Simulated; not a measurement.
**Simulated XPS, UPS and emission spectra of PtSe2**

Wanted: projected DOS of PtSe2, weighted into photoemission and X-ray emission spectra, at several levels of theory.

What experiments report for this system:
- Band energy, bulk type-II Dirac point on Gamma-A at kz = 0.37 c*, against Fermi level: -1.48 eV (ARPES; single crystal cleaved in situ; 20 K). “Experimental evidence of type-II Dirac fermions in PtSe2”, 2017, arxiv:1703.04242.

Program: an electronic-structure code. Level of theory: DFT, PBE, plane-wave PAW, default files, scalar-relativistic, in the first sound run; inputs show where later runs differ. Results are calculated unless marked as measured.

The database entry behind the starting cell has ideal inner coordinates that were not refined, so it need not match the best structure at ambient conditions.

**1. Starting point**

It takes space group P-3m1 (No. 164, trigonal). Conventional cell: a = 3.724 Å, b = 3.724 Å, c = 5.062 Å, α = 90.00°, β = 90.00°, γ = 120.00°. Pt has 6 Se at 2.49 Å nearest. Nearest to Se lie 3 Pt at 2.49 Å. Farther neighbours and most contacts between anions are not listed.

**2. Self-consistent run, DOS and bands**

The base run gives the projected DOS, from which the spectra are built. The DOS is taken on a denser mesh than the density.

input.yaml

```yaml
crystal:
  lattice:
    - [3.724, 0.0, 0.0]
    - [-1.862, 3.2250786037, 0.0]
    - [0.0, 0.0, 5.062]
  atoms:
    - { symbol: Pt, position: [0.0, 0.0, 0.0] }
    - { symbol: Se, position: [0.6666666667, 0.3333333333, 0.75] }
    - { symbol: Se, position: [0.3333333333, 0.6666666667, 0.25] }
kpoints:
  mp_grid: { grid: [12, 12, 6] }
  band_path:
    path:
      - [[0.0, 0.0, 0.0], [0.5, 0.0, 0.0], [0.333333, 0.333333, 0.0], [0.0, 0.0, 0.0], [0.0, 0.0, 0.5], [0.5, 0.0, 0.5], [0.333333, 0.333333, 0.5], [0.0, 0.0, 0.5]]
      - [[0.5, 0.0, 0.5], [0.5, 0.0, 0.0]]
      - [[0.333333, 0.333333, 0.5], [0.333333, 0.333333, 0.0]]
    npoints: 10
scf:
  occupations: { method: fermi_dirac, width: 0.02 }
  n_extra_bands: 10
hamiltonian:
  xc: pbe
  pseudopotentials: { kind: paw }
output:
  forces: true
  stress: true
  dos:
    projected: true
    de: 0.05
    e_range: [-28, 12]
    nscf_kmesh: { grid: [18, 18, 10] }
  fatbands: true
```

Launch:

```bash
> dft run input.yaml --threads 2 --pin off --max-ram 4096MiB --backend cpu --events-out ev --progress --plain --runs-dir out
```

Numbers of over 12 decimals in the logs are rounded to 6 here.

Output:

```text
scf.n_extra_bands = 10 over 25 filled bands (N_el = 50.0): the run solves 35 bands
Engine: dft, aarch64-unknown-linux-gnu
Pseudopotentials: kind: paw
Pseudopotential: Pt, paw, valence charge 18, recommended cutoff 420 eV (normal), Pt.paw
Pseudopotential: Se, paw, valence charge 16, recommended cutoff 420 eV (normal), Se.paw
Functional definition: PBE
  parameter kappa = 0.804
  parameter beta = 0.066725
  exchange = pbe_x(kappa = kappa, mu = beta*pi^2/3)
  correlation = pbe_c(beta = beta)
Crystal: 3 atoms, lattice volume = 60.796 Å³
Basis set: ecut = 420 eV, 1205 PW (Γ), exchange–correlation on 50×50×72 points (8 copies of the dense FFT grid, shifted against one another)
Bands: 35, of which v1, the nominal top of the filled ones, is band 25 counted from 1 (24 counted from 0)
Symmetry: 12 space group operations
Space group: P-3m1 (ITA 164), of the structure as read, at distance tolerance 3.9e-5 Å
k-points: 100 of 864
Non-local potential: Pt, projectors of the file, l = 0: 3, l = 1: 2, l = 2: 2, l = 3: 1
Non-local potential: Se, projectors of the file, l = 0: 2, l = 1: 2, l = 2: 3, l = 3: 1
PAW form: soft (Blöchl's): semilocal exchange-correlation on the pseudo side does not see the compensation charge
PAW one-centre angular grid: Pt, 590 points (default); XC on 64 Gauss nodes
PAW one-centre angular grid: Se, 590 points (default); XC on 64 Gauss nodes
Initial density: superposition of atomic densities (neutral atoms: chi_scale 0, normalization atom), corrected by the library's trained network
Initial wavefunctions: pseudopotential atomic-orbital guess
Functional: x = pbe(κ = 0.804, μ = 0.219515), c = pbe(β = 0.066725)
SCF iter   1: F=—  HF=-23462.252289 eV  |F-HF|=—  |Δ(HF+E_count)|=         —  Δρ=3.03e-3  dr2=4.38e-3  ethr=1.77e-3  ⟨swp⟩=6.0  Hψ=14640  notcnv=0  defer=3
preconditioner: auto → LDOS  [insulator: Δε(μ)=0.052 eV  Ē_g=13.327 eV  σ=0.020 eV  W_gap=0.52  n_scr=22 (ndim 8)  ℏωp=22.3 eV  f_vac=0.035  D(μ)=0.86/eV (n_scr^D=2)  ε∞_Penn≈3.8  β→1.0]
SCF iter   2: F=—  HF=-23462.253641 eV  |F-HF|=—  |Δ(HF+E_count)|=   1.35e-3  Δρ=1.08e-3  dr2=8.86e-4  ethr=8.76e-6  ⟨swp⟩=2.0  Hψ=6069  notcnv=0  defer=330
SCF iter   3: F=—  HF=-23462.253463 eV  |F-HF|=—  |Δ(HF+E_count)|=   1.78e-4  Δρ=2.21e-4  dr2=3.54e-5  ethr=1.77e-6  ⟨swp⟩=2.0  Hψ=4797  notcnv=0  defer=330
SCF iter   4: F=—  HF=-23462.253440 eV  |F-HF|=—  |Δ(HF+E_count)|=   2.33e-5  Δρ=4.95e-5  dr2=2.15e-6  ethr=7.08e-8  ⟨swp⟩=2.0  Hψ=5564  notcnv=0  defer=330
SCF iter   5: F=—  HF=-23462.253440 eV  |F-HF|=—  |Δ(HF+E_count)|=   3.08e-7  Δρ=1.25e-5  dr2=1.32e-7  ethr=4.29e-9  ⟨swp⟩=2.0  Hψ=4173  notcnv=0  defer=330
SCF iter   6: F=-23462.253440 eV  HF=-23462.253440 eV  |F-HF|=5.91e-9  |Δ(HF+E_count)|=   4.94e-8  Δρ=3.08e-6  dr2=4.27e-9  ethr=2.00e-10  ⟨swp⟩=8.0  Hψ=15794  notcnv=0
SCF 1 converged in 6 iterations: F = -23462.253440 eV  dr2 = 4.27e-9
  greatest PAW one-centre occupation: 1.000 electrons in one spin orbital (limit 2), on the Pt atom at site 0 (counted from 0), in its partial waves of l = 0
NSCF: frozen V_eff on 93 k-points
NSCF: frozen V_eff on 330 k-points
SCF converged after 6 iterations
Free energy (F): -23462.253440 eV
Harris-Foulkes:  -23462.253440 eV  (|F-HF|=5.91e-9)
Internal energy: -23462.252281 eV  (E = F + TS)
E sigma→0 (E₀):  -23462.252861 eV
Entropy (-TS):   -0.001159 eV (-0.386 meV/atom)
Fermi energy:    13.390564 eV
--- Per-component energies (eV) ---
  E_band       = -958.373281
  E_kinetic    = 876.382429
  E_local      = -6791.688421  (includes V_loc(G=0)·N_el)
  E_nonlocal   = -990.520770
  E_hartree    = 3150.828314
  E_xc         = -471.394650
  E_vxc        = -500.876288  (∫ρ·V_xc dr)
  E_paw        = -13277.922835  (= ΣΔE_a)
  E_vpaw       = 146.677421  (= ΣTr[D̂ρ^β])
  E_aug_tail   = -0.000985  (compensation charges beyond the density's cutoff)
  E_ewald      = -5957.935364
  E_smearing   = -0.001159  (= −TS)
  E_closure    = 0.000000  (closes the sum)
  Σ components = -23462.253440   (vs F -23462.253440, Δ=0.00e0)
--- Forces (eV/Å), atoms counted from 1 ---
  atom   1  Pt     0.00000000     0.00000000     0.00000000
  atom   2  Se     0.00000000    -0.00000000    -0.56056818
  atom   3  Se    -0.00000000     0.00000000     0.56056818
  max |Σ_I F_I| component: 1.11e-16 eV/Å
--- Stress (GPa, compression-positive) ---
        7.966574       0.000000      -0.000000
        0.000000       7.966574       0.000000
       -0.000000       0.000000       6.020093
  P = ⅓ Tr σ = 7.3177 GPa (73.177 kbar)
--- Band table (eV; the first three rows and the last of 100) ---
  k-point 0: bands = [... 21 lower, 10.7233, 12.2406, 12.2406, 13.7185, 14.7786, 14.7786, 16.9276, 17.5310, ... 6 higher]
  k-point 1: bands = [... 21 lower, 10.7010, 12.1183, 12.1183, 13.0894, 14.9882, 14.9882, 17.1427, 18.1584, ... 6 higher]
  k-point 2: bands = [... 21 lower, 10.5741, 11.9036, 11.9036, 12.0408, 15.4065, 15.4065, 17.7187, 19.1819, ... 6 higher]
  k-point 99: bands = [... 21 lower, 9.1252, 9.6243, 10.7905, 10.7905, 15.3232, 15.3232, 19.8660, 20.6121, ... 6 higher]
```

Elapsed: 20 s, on 2 threads of Arm Neoverse V2, shared host; peak memory 0.55 GiB.

This step gave:

| Property | Result |
| --- | --- |
| free energy | -23462.2534 eV |
| energy at zero smearing | -23462.2529 eV |
| smearing term TS | 0.001159 eV |
| Fermi energy | 13.39 eV |
| symmetry operations | 12 |
| pressure | 7.318 GPa |
| zero of energy | Fermi level |
| share of occupied states in no projected shell | 0.0091 of the occupied states in the window |
| DOS at the Fermi level | 0.3934 states/eV/cell |

Electronic bands along the path, in eV, zero at the Fermi level; # counts the bands kept:

```csv
point,#6,#7,#8,#9,#10,#11,#12,#13
Γ,-2.64,-1.12,-1.12,0.36,1.42,1.42,3.56,4.17
halfway,-3.53,-2.18,-1.88,-1.34,1.26,1.76,4.76,6.37
M,-3.60,-3.57,-3.48,-3.03,0.63,2.31,4.75,5.79
halfway,-3.62,-3.33,-2.90,-1.81,0.33,1.03,4.38,6.61
K,-3.84,-2.74,-1.90,-1.90,-0.02,-0.02,4.03,7.57
halfway,-3.56,-2.60,-2.31,-0.51,0.61,1.56,5.06,6.51
Γ,-2.64,-1.12,-1.12,0.36,1.42,1.42,3.56,4.17
halfway,-2.70,-1.35,-1.35,-0.82,1.83,1.83,4.04,5.33
A,-3.00,-1.77,-1.56,-1.56,2.26,2.26,4.76,6.29
halfway,-3.41,-1.63,-1.54,-1.39,0.54,1.12,4.39,6.05
L,-3.58,-3.29,-2.90,-1.43,0.95,1.49,4.53,4.74
halfway,-3.64,-3.64,-2.52,-2.21,1.39,1.93,5.18,5.78
H,-4.24,-3.74,-2.57,-2.57,1.96,1.96,6.50,7.25
halfway,-3.43,-1.89,-1.62,-1.56,0.18,1.35,5.30,6.11
A,-3.00,-1.77,-1.56,-1.56,2.26,2.26,4.76,6.29
jump to L,-3.58,-3.29,-2.90,-1.43,0.95,1.49,4.53,4.74
halfway,-3.58,-3.34,-3.26,-2.29,1.35,1.59,3.93,5.19
M,-3.60,-3.57,-3.48,-3.03,0.63,2.31,4.75,5.79
jump to H,-4.24,-3.74,-2.57,-2.57,1.96,1.96,6.50,7.25
halfway,-3.87,-3.40,-2.31,-2.31,0.96,0.96,5.16,7.58
K,-3.84,-2.74,-1.90,-1.90,-0.02,-0.02,4.03,7.57
```

Of the projections kept (Pt s, Pt d, Se s, Se p, not projected), the largest for each band there; the rest of the weight can lie on other orbitals:

```csv
point,#6,#7,#8,#9,#10,#11,#12,#13
Γ,Pt d 0.65,Se p 0.97,Se p 0.97,Se p 0.97,Se p 0.69,Se p 0.69,not projected 0.98,Pt s 0.56
M,Se p 0.97,Pt d 1.00,Pt d 0.95,Pt d 0.57,Se p 0.53,Se p 0.73,Pt s 0.35,not projected 1.00
K,Pt d 0.97,Se p 0.96,Se p 0.58,Se p 0.58,Se p 0.49,Se p 0.49,Pt s 0.45,not projected 0.80
Γ,Pt d 0.65,Se p 0.97,Se p 0.97,Se p 0.97,Se p 0.69,Se p 0.69,not projected 0.98,Pt s 0.56
A,Se p 0.94,Pt d 0.35,Se p 0.99,Se p 0.99,Se p 0.71,Se p 0.71,not projected 1.00,Pt s 0.46
L,Pt d 1.00,Pt d 0.79,Se p 0.96,Se p 0.94,Se p 0.67,Se p 0.53,Pt s 0.47,not projected 0.97
```

The DOS has structure finer than the step of the table below, so its rows give means over 1 eV, whole bins alone (the curve runs from -17.2 to 9.47 eV). Peaks (eV: height): total -13.7: 5.07, -6.2: 4.99, -4.6: 4.93, -3.5: 7.82; Se 4p -6.8: 1.97, -6.3: 2.12, -1.9: 2.09, 1.5: 2.13; Pt 5d -6.2: 2.73, -4.6: 2.95, -3.5: 6.16, 1.5: 0.807; Pt 6s -6.9: 0.337, -5.7: 0.198, -3.5: 0.312, 4.6: 0.748; Se 4s -13.7: 4.43.

* holds the states left over by the projection beside any projected weight of its own. The DOS by E, zero at the Fermi level; means over each step; values in states/eV/cell:

```csv
E (eV),total,Se 4p,Pt 5d,Pt 6s,Se 4s,Pt 6p*
-16,0.0600,0.00117,3.0e-4,0.0192,0.0392,2.3e-5
-15,0.731,0.0361,0.00905,0.159,0.525,0.00125
-14,2.70,0.0739,0.207,0.0829,2.33,0.00572
-13,0.505,0.00718,0.0405,0.00131,0.454,8.2e-4
-12,0,0,0,0,0,0
-11,0,0,0,0,0,0
-10,0,0,0,0,0,0
-9,0,0,0,0,0,0
-8,0.0927,0.0541,0.0215,0.0148,0.00171,6.0e-4
-7,2.00,1.10,0.655,0.181,0.0463,0.0153
-6,3.73,1.67,1.84,0.0996,0.100,0.0305
-5,2.82,1.06,1.57,0.0613,0.102,0.0301
-4,2.60,0.608,1.88,0.0499,0.0366,0.0254
-3,2.95,1.22,1.54,0.0875,0.0656,0.0434
-2,2.53,1.66,0.762,0.0158,0.0431,0.0540
-1,1.08,0.843,0.184,0.00623,0.0190,0.0285
0,0.777,0.485,0.229,0.00398,0.0383,0.0213
1,2.18,1.40,0.623,0.0173,0.0560,0.0836
2,1.23,0.855,0.318,0.00539,0.0163,0.0352
3,0,0,0,0,0,5.4e-6
4,0.530,0.123,0.00983,0.178,0.0131,0.206
5,1.67,0.340,0.0252,0.467,0.0458,0.793
6,1.28,0.117,0.0110,0.201,0.0257,0.923
7,1.46,0.0391,0.00758,0.0639,0.00816,1.34
8,2.23,0.0525,0.0103,0.0565,0.00699,2.10
```

Sums over each group's atoms; a table of it gives point samples, which can step over narrow peaks. The DOS of the group by E, zero at the Fermi level; values in states/eV:

```csv
E (eV),Se2: Se 4p,Pt1: Pt 5d,Pt1: Pt 6s,Se2: Se 4s
-16,0,0,0,0
-15,0.0395,0.00741,0.177,0.536
-14,0.0819,0.221,0.0891,2.50
-13,0.00167,0.00715,1.8e-4,0.186
-12,0,0,0,0
-11,0,0,0,0
-10,0,0,0,0
-9,0,0,0,0
-8,0,0,0,0
-7,1.39,0.644,0.305,0.0636
-6,1.52,1.97,0.0776,0.0780
-5,1.23,1.58,0.0876,0.104
-4,0.275,0.457,0.00960,0.0135
-3,1.06,0.852,0.0480,0.0499
-2,2.01,0.917,0.0180,0.0550
-1,0.582,0.143,0.00525,0.0169
0,0.336,0.159,0.00156,0.0294
1,1.40,0.633,0.0151,0.0536
2,0.794,0.293,0.00192,0.0128
3,0,0,0,0
4,0.0873,0.00780,0.138,0.0125
5,0.292,0.0181,0.401,0.0428
6,0.131,0.0134,0.227,0.0286
7,0.0370,0.00810,0.0650,0.00961
8,0.0541,0.00971,0.0604,0.00754
9,0.0621,0.00851,0.0745,0.00476
```

This run's widths, added to any smearing of the DOS itself: Gaussian 0.1 eV, Lorentzian 0.1 eV plus 0.08 an eV of depth. Intensity against binding energy, zero at the Fermi level; values in % of the maximum within 13 eV:

| binding energy (eV) | 60 eV | 250 eV | 1486.7 eV | 9251.7 eV |
| --- | --- | --- | --- | --- |
| -1 | 0.928 | 2.04 | 1.20 | 1.20 |
| 0 | 2.43 | 10.1 | 4.14 | 3.65 |
| 1 | 9.13 | 41.1 | 16.2 | 13.6 |
| 2 | 34.1 | 99.1 | 49.4 | 43.1 |
| 3 | 47.0 | 72.0 | 54.7 | 52.1 |
| 4 | 50.9 | 43.7 | 52.1 | 51.2 |
| 5 | 56.2 | 72.8 | 62.6 | 61.5 |
| 6 | 59.0 | 89.9 | 68.5 | 65.9 |
| 7 | 27.1 | 62.3 | 36.0 | 35.2 |
| 8 | 5.50 | 13.6 | 7.46 | 7.84 |
| 9 | 2.22 | 6.32 | 3.13 | 3.83 |
| 10 | 1.45 | 6.02 | 2.37 | 3.55 |
| 11 | 1.32 | 8.56 | 2.70 | 4.88 |
| 12 | 1.89 | 17.8 | 4.85 | 9.93 |
| 13 | 5.58 | 63.7 | 16.2 | 35.1 |
| 14 | 10.1 | 122 | 30.5 | 66.9 |
| 15 | 4.02 | 55.8 | 13.6 | 30.9 |
| 16 | 1.51 | 19.8 | 4.93 | 11.1 |
| 17 | 0.719 | 8.07 | 2.09 | 4.51 |

Maxima picked by a test of local sharpness, so broad peaks and shoulders can be missing; peaks within 0.45 eV of a curve's cut are left out. Valence peaks, by row:

```csv
photon energy (eV),binding energy (eV),height (% of the maximum within 13 eV),main shell,its share (%)
60,13.75,10.83,Se 4s,56.25
60,6.15,60.79,Pt 5d,97.47
60,4.55,75.84,Pt 5d,98.16
60,3.5,100,Pt 5d,98.8
250,13.8,128.2,Se 4s,96.93
250,6.15,90.87,Se 4p,81.25
250,4.7,82.48,Se 4p,73.37
250,3.4,75.76,Se 4p,69.84
250,1.95,100,Se 4p,90.12
1487,13.8,32.29,Se 4s,84.82
1487,6.15,70.27,Pt 5d,73.87
1487,4.6,80.68,Pt 5d,80.64
1487,3.5,100,Pt 5d,86.55
1487,2.7,53.22,Pt 5d,69.49
1487,2.05,49.94,Pt 5d,58.5
9252,13.8,70.58,Se 4s,92.13
9252,6.15,67.05,Pt 5d,77.42
9252,4.6,79.34,Pt 5d,82.02
9252,3.5,100,Pt 5d,86.55
9252,2.1,43.71,Pt 5d,67.69
```

Shapes are the site's partial DOS without matrix elements, which overweights lines from ligand s bands. Table of intensity by emission energy less the core level's binding energy, zero at the Fermi level; read off at these points; values in % of the unpolarised maximum:

```
emission energy less the core level's binding energy (eV)  Pt L-beta5  Se K-beta valence  Se K-beta valence, E along x  Se K-beta valence, E along y  Se K-beta valence, E along z  Se L3-N1
                                                    -17.0        7.80               3.14                          2.98                          2.98                          3.48      14.2
                                                    -16.0        9.48               4.10                          3.80                          3.80                          4.70      29.0
                                                    -15.0        11.5               5.38                          4.90                          4.90                          6.33      61.0
                                                    -14.0        13.7               6.48                          5.93                          5.93                          7.59      98.5
                                                    -13.0        16.1               7.14                          6.76                          6.76                          7.88      68.9
                                                    -12.0        18.9               8.23                          8.18                          8.18                          8.33      28.9
                                                    -11.0        23.2               10.6                          10.9                          10.9                          10.1      14.2
                                                    -10.0        29.8               15.2                          15.9                          15.9                          13.9      8.48
                                                     -9.0        39.9               24.3                          25.7                          25.7                          21.5      6.00
                                                     -8.0        54.1               42.9                          45.8                          45.8                          37.2      5.46
                                                     -7.0        71.3               71.7                          76.6                          76.6                          61.9      7.10
                                                     -6.0        87.4               90.2                          95.1                          95.1                          80.4      9.46
                                                     -5.8        90.1               91.3                          95.6                          95.6                          82.7      9.86
                                                     -5.0        97.8               91.1                          92.7                          92.7                          87.9      10.1
                                                     -4.3       100.0               89.3                          89.9                          89.9                          88.2      8.56
                                                     -4.0        99.4               89.4                          89.5                          89.5                          89.2      7.72
                                                     -3.0        90.8               96.6                          92.4                          92.4                           105      6.92
                                                     -2.3        80.0               99.9                          92.7                          92.7                           114      5.72
                                                     -2.0        74.7               98.2                          90.6                          90.6                           113      5.37
                                                     -1.0        56.9               74.0                          67.6                          67.6                          86.5      3.42
                                                      0.0        41.6               42.3                          37.6                          37.6                          51.4      1.87
                                                      1.0        30.3               22.8                          20.6                          20.6                          27.2      1.09
```

The spectra weight each projected shell by its atomic cross section (Dirac–Hartree–Slater) and angular factor, for linear light with the analyser at 0° from the polarisation. Broadening, on top of any smearing of the DOS itself: a Gaussian of 0.1 eV and a Lorentzian of 0.1 eV plus 0.08 times the binding energy (full widths), Fermi edge at 20 K. Curves are cut 10 eV under the photon energy, above any shell that the free atom's threshold puts out of reach, or at the lower edge of the window: 17.2 eV at 60 eV, 17.2 eV at 250 eV, 17.2 eV at 1486.7 eV and 17.2 eV at 9251.7 eV. A star in tables and legends marks shells that hold the states left over by the projection (0.9 % of the filled ones), a stand-in for orbitals that the files don't project on. Dipole terms alone, which is rough above 3 keV; no background, satellites or final-state effects.

Share of each shell in the spectrum's area (%), by photon energy:

```
shell  60 eV  250 eV  1486.7 eV  9251.7 eV
Pt 6s    0.1     1.3        0.8        3.0
Pt 5d   93.1     5.5       61.5       52.7
Se 4s    4.9    41.2       16.6       33.8
Se 4p    1.9    52.0       21.0       10.3
```

Cross sections used, in Mb an electron:

```
shell  60 eV  250 eV  1486.7 eV  9251.7 eV
Pt 6s  0.011  0.0033     2.6e-4     1.1e-5
Pt 5d    1.1  0.0081     0.0022     2.2e-5
Se 4s  0.091   0.020     0.0011     2.4e-5
Se 4p  0.044   0.014     6.9e-4     4.9e-6
```

The DOS rests on a finite mesh, so a small value at the Fermi level is uncertain. At the Fermi level the DOS is 0.39 states/eV a cell, and on the broadened curves Se 4p holds 65 % of the total there.

(Continued in part 2 of 4.)

[Logs are printed without paths, hosts, clocks, repeated set-up lines and the standing remarks that a program may print on its own settings, such as how far it seeks lower states.]

[Hosts, paths, dates, database ids (printed as entryN), source tags and the programs' standing remarks are cut or masked in the printed files.]

[Maps of the electrostatic potential energy from the program leave out the sawtooth potential of an applied field or a dipole correction, so their vacuum need not be flat; work functions include it.]

[Peak lists hold at most the 14 tallest peaks of each spectrum; further lines can be left out.]
